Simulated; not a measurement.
# Magnetic state of BaFeO3 from several starts

Wanted: the moments of BaFeO3 and the energy of each order that was tried.

Program: an electronic-structure code. Level of theory: LDA with U = 4.5 eV on Fe d; plane-wave spin-polarised DFT, collinear, default PAW files, self-consistent single point. Results are calculated unless marked as measured.

Most raw output is cut from this account.

The database entry behind the starting cell differs from later determinations by our own check (an axis about 1.3 % long against later determinations), so it need not match the best structure at ambient conditions.

**1. The starting structure**

Symmetry: Pm-3m, No. 221, cubic system. The conventional cell has a = 4.020 Å, b = 4.020 Å, c = 4.020 Å, α = 90.00°, β = 90.00°, γ = 90.00°. Nearest to Ba lie 12 O at 2.84 Å. Nearest to Fe lie 6 O at 2.01 Å. Nearest to O lie 2 Fe at 2.01 Å and 4 Ba at 2.84 Å. Farther neighbours and most contacts between anions are not listed.

**2. Order 1, typed as ferro +**

The density is converged from the given moments; the state reached depends on that start.

All moments start parallel, the simplest order.

Input file input.yaml:

```yaml
crystal:
  lattice:
    - [4.02, 0.0, 0.0]
    - [0.0, 4.02, 0.0]
    - [0.0, 0.0, 4.02]
  atoms:
    - { symbol: Ba, position: [0.0, 0.0, 0.0] }
    - { symbol: Fe, position: [0.5, 0.5, 0.5], spin: 4.0 }
    - { symbol: O, position: [0.5, 0.5, 0.0] }
    - { symbol: O, position: [0.0, 0.5, 0.5] }
    - { symbol: O, position: [0.5, 0.0, 0.5] }
magnetization:
  spin_polarized: true
kpoints:
  mp_grid: { grid: [8, 8, 8] }
hamiltonian:
  xc: lda
  hubbard:
    sites: [{ species: Fe, l: d, u_eff: 4.5 }]
    projectors: ortho-atomic
scf:
  occupations: { method: fermi_dirac, width: 0.1 }
checkpoint:
  write: ground.run
  compress: false
  write_wavefunctions: false
  write_every: 100000
```

Run with:

```bash
$ dft run input.yaml --threads 4 --pin off --max-ram 8192MiB --backend cpu --events-out ev --progress --plain --runs-dir out
```

Elapsed: 2.5 s, on 4 threads of Intel Xeon Platinum 8375C at 2.90GHz (Ice Lake), shared host; peak memory 0.66 GiB.

Site moment by atom:

```
atom  site moment (μB)
 Ba1              0.01
 Fe2              3.56
  O3              0.08
  O4              0.08
  O5              0.08
```

The run ends ferromagnetic, with moments up to 3.56 μB.

**3. Order 2, typed as antiferro q=(1/2,1/2,1/2) +−**

Wavevectors q are in fractions of the reciprocal vectors of the first cell as typed.

Opposed moments come next; the k mesh has the same density, so that energies compare.

To compare like with like, the orbital state of the lowest run so far is carried over.

The cell is doubled to 10 atoms to hold this order.

Input file input.yaml:

```yaml
crystal:
  lattice:
    - [8.04, 0.0, 0.0]
    - [4.02, 4.02, 0.0]
    - [4.02, 0.0, 4.02]
  atoms:
    - { symbol: Ba, position: [0.0, 0.0, 0.0] }
    - { symbol: Ba, position: [0.5, 0.0, 0.0] }
    - { symbol: Fe, position: [0.75, 0.5, 0.5], spin: 4.0 }
    - { symbol: Fe, position: [0.25, 0.5, 0.5], spin: -4.0 }
    - { symbol: O, position: [0.0, 0.5, 0.0] }
    - { symbol: O, position: [0.5, 0.5, 0.0] }
    - { symbol: O, position: [0.5, 0.5, 0.5] }
    - { symbol: O, position: [0.0, 0.5, 0.5] }
    - { symbol: O, position: [0.0, 0.0, 0.5] }
    - { symbol: O, position: [0.5, 0.0, 0.5] }
magnetization:
  spin_polarized: true
kpoints:
  mp_grid: { grid: [4, 8, 8] }
hamiltonian:
  xc: lda
  hubbard:
    occupation_matrices:
      a1_more:
        matrix:
          - [0.9236, 0.0, 0.0, 0.0, 0.0]
          - [0.0, 0.998, 0.0, 0.0, 0.0]
          - [0.0, 0.0, 0.998, 0.0, 0.0]
          - [0.0, 0.0, 0.0, 0.9236, 0.0]
          - [0.0, 0.0, 0.0, 0.0, 0.998]
      a1_less:
        matrix:
          - [0.312, 0.0, 0.0, 0.0, 0.0]
          - [0.0, 0.1838, 0.0, 0.0, 0.0]
          - [0.0, 0.0, 0.1838, 0.0, 0.0]
          - [0.0, 0.0, 0.0, 0.312, 0.0]
          - [0.0, 0.0, 0.0, 0.0, 0.1838]
    sites:
      - { site: 2, l: d, u_eff: 4.5, starting_ns: [{ spin: up, occupation_matrix: a1_more }, { spin: down, occupation_matrix: a1_less }] }
      - { site: 3, l: d, u_eff: 4.5, starting_ns: [{ spin: up, occupation_matrix: a1_less }, { spin: down, occupation_matrix: a1_more }] }
    projectors: ortho-atomic
scf:
  occupations: { method: fermi_dirac, width: 0.1 }
  lower_state_search: "off"
checkpoint:
  write: ground.run
  compress: false
  write_wavefunctions: false
  write_every: 100000
```

Wall time 3.2 s (4 threads); peak memory 0.89 GiB; 12 s of CPU time.

Site moment by atom:

```
atom  site moment (μB)
 Ba1              0.00
 Ba2              0.00
 Fe3              3.55
 Fe4             -3.55
  O5              0.00
  O6              0.00
  O7              0.00
  O8              0.00
  O9              0.00
 O10              0.00
```

The run ends antiferromagnetic, with moments up to 3.55 μB, 32.8 meV an atom above the first run in free energy.

**4. Run 3 (antiferro q=(0,1/2,1/2) +−)**

A self-consistent run from these starting moments shows which magnetic state they lead to.

The shells start from the occupation matrices of the lowest run so far, in the hope that the orders share one orbital state.

The cell is doubled to 10 atoms to hold this order.

This run holds the same structure in another cell (a 8.040 → 4.020 Å, b 5.685 → 8.040 Å, α 60.0 → 45.0°, β 45.0 → 90.0°, γ 45.0 → 90.0°).

input.yaml, the sections that differ from step 3:

```yaml
crystal:
  lattice:
    - [4.02, 0.0, 0.0]
    - [0.0, 8.04, 0.0]
    - [0.0, 4.02, 4.02]
  atoms:
    - { symbol: Ba, position: [0.0, 0.0, 0.0] }
    - { symbol: Ba, position: [0.0, 0.5, 0.0] }
    - { symbol: Fe, position: [0.5, 0.0, 0.5], spin: 4.0 }
    - { symbol: Fe, position: [0.5, 0.5, 0.5], spin: -4.0 }
    - { symbol: O, position: [0.5, 0.25, 0.0] }
    - { symbol: O, position: [0.5, 0.75, 0.0] }
    - { symbol: O, position: [0.0, 0.0, 0.5] }
    - { symbol: O, position: [0.0, 0.5, 0.5] }
    - { symbol: O, position: [0.5, 0.75, 0.5] }
    - { symbol: O, position: [0.5, 0.25, 0.5] }
kpoints:
  mp_grid: { grid: [8, 4, 8] }
# magnetization, hamiltonian, scf, checkpoint: as in step 3
```

Elapsed: 7.9 s, on 4 threads; peak memory 1.1 GiB.

Site moment by atom:

```
atom  site moment (μB)
 Ba1              0.00
 Ba2              0.00
 Fe3              3.53
 Fe4             -3.53
  O5              0.00
  O6              0.00
  O7              0.09
  O8             -0.09
  O9              0.00
 O10              0.00
```

The run ends antiferromagnetic, with moments up to 3.53 μB, 19.0 meV an atom above the first run in free energy.

**5. Run 4 (antiferro q=(0,0,1/2) +−)**

To compare like with like, the orbital state of the lowest run so far is carried over.

The cell is doubled to 10 atoms to hold this order.

This run holds the same structure in another cell (b 8.040 → 4.020 Å, c 5.685 → 8.040 Å, α 45.0 → 90.0°).

input.yaml, the sections that differ from step 4:

```yaml
crystal:
  lattice:
    - [4.02, 0.0, 0.0]
    - [0.0, 4.02, 0.0]
    - [0.0, 0.0, 8.04]
  atoms:
    - { symbol: Ba, position: [0.0, 0.0, 0.0] }
    - { symbol: Ba, position: [0.0, 0.0, 0.5] }
    - { symbol: Fe, position: [0.5, 0.5, 0.25], spin: 4.0 }
    - { symbol: Fe, position: [0.5, 0.5, 0.75], spin: -4.0 }
    - { symbol: O, position: [0.5, 0.5, 0.0] }
    - { symbol: O, position: [0.5, 0.5, 0.5] }
    - { symbol: O, position: [0.0, 0.5, 0.25] }
    - { symbol: O, position: [0.0, 0.5, 0.75] }
    - { symbol: O, position: [0.5, 0.0, 0.25] }
    - { symbol: O, position: [0.5, 0.0, 0.75] }
kpoints:
  mp_grid: { grid: [8, 8, 4] }
# magnetization, hamiltonian, scf, checkpoint: as in step 4
```

It took 9.6 s on 4 threads; peak memory 1.1 GiB.

The run ends antiferromagnetic, with moments up to 3.53 μB, 10.5 meV an atom above the first run in free energy.

**6. The states side by side**

Lowest of the starts tried; no proof of the ground state. Ranking, by row:

```
                 typed order        final state  order kept  energy over the lowest (meV an atom)  energy (meV a magnetic atom)  largest moment (μB)  net moment (μB a cell)  atoms
                     ferro +      ferromagnetic         yes                                     0                             0                3.556                    4.18      5
    antiferro q=(0,0,1/2) +-  antiferromagnetic         yes                                 10.49                         52.47                3.532                       0     10
  antiferro q=(0,1/2,1/2) +-  antiferromagnetic         yes                                 19.03                         95.17                3.531                       0     10
antiferro q=(1/2,1/2,1/2) +-  antiferromagnetic         yes                                 32.78                         163.9                3.555                       0     10
```

**7. Do the couplings give these energies?**

Couplings from a run on the lowest state (constrained moments), the nearest shells, then any above a tenth of the largest J:

```
 pair  distance (Å)  mean J (meV)  range within the shell (meV)
Fe–Fe          4.02          16.0                             0
Fe–Fe          5.69        -0.966                             0
Fe–Fe          6.96        0.0081                             0
Fe–Fe          8.04         0.517                             0
Fe–Fe          8.99       -0.0462                             0
```

With E = −Σ J e·e over ordered pairs, summed pair by pair out to 9.85 Å, the orders cost (meV a magnetic atom):

```
                 typed order  self-consistent  from the couplings
                     ferro +              0.0                 0.0
    antiferro q=(0,0,1/2) +-             52.5                48.6
  antiferro q=(0,1/2,1/2) +-             95.2               111.6
antiferro q=(1/2,1/2,1/2) +-            163.9               189.8
```

**8. Summary of results**

- lowest state found: ferromagnetic (typed ferro +)
- largest site moment in that state: 3.56 μB
- net moment a cell in that state: 4.18 μB
- next state: antiferromagnetic, 52.5 meV a magnetic atom higher

In words: Of the runs that finished, the ferromagnetic state from the start «ferro +» lies lowest, with moments up to 3.56 μB, 52 meV a magnetic atom below the next, an antiferromagnetic state. The moments on Fe change by no more than 1 % between the orders, so they keep their size. The couplings rank the orders as the self-consistent runs do; the largest miss is 25.9 meV, on an order at 164 meV.

Caveats: Only free energies at a smearing of 0.1 eV are compared; with states at the Fermi level the differences shift at zero width. Only 4 distinct end states were reached, which is no proof of the ground state: further patterns and wavevectors are not in the ranking. The cell is a database entry; whether it is the phase that this substance takes at low temperature was not checked, so the results belong to this structure alone. This state has no gap, for one spin at least. Whether the real crystal is a metal was not checked: correlation or a distortion that this level or cell lacks can open a gap in such compounds, and a U can create order in a metal.

[Logs and program files are shortened in this print: banners, set-up blocks, solver, clock and traceback lines can be left out without a mark of their own.]

[Logs are printed without paths, hosts, clocks, repeated set-up lines and the standing remarks that a program may print on its own settings, such as how far it seeks lower states.]

[Hosts, paths, dates, database ids (printed as entryN), source tags and the programs' standing remarks are cut or masked in the printed files.]

[Where a cell is said to come from a database of computed structures, the database is the Materials Project.]
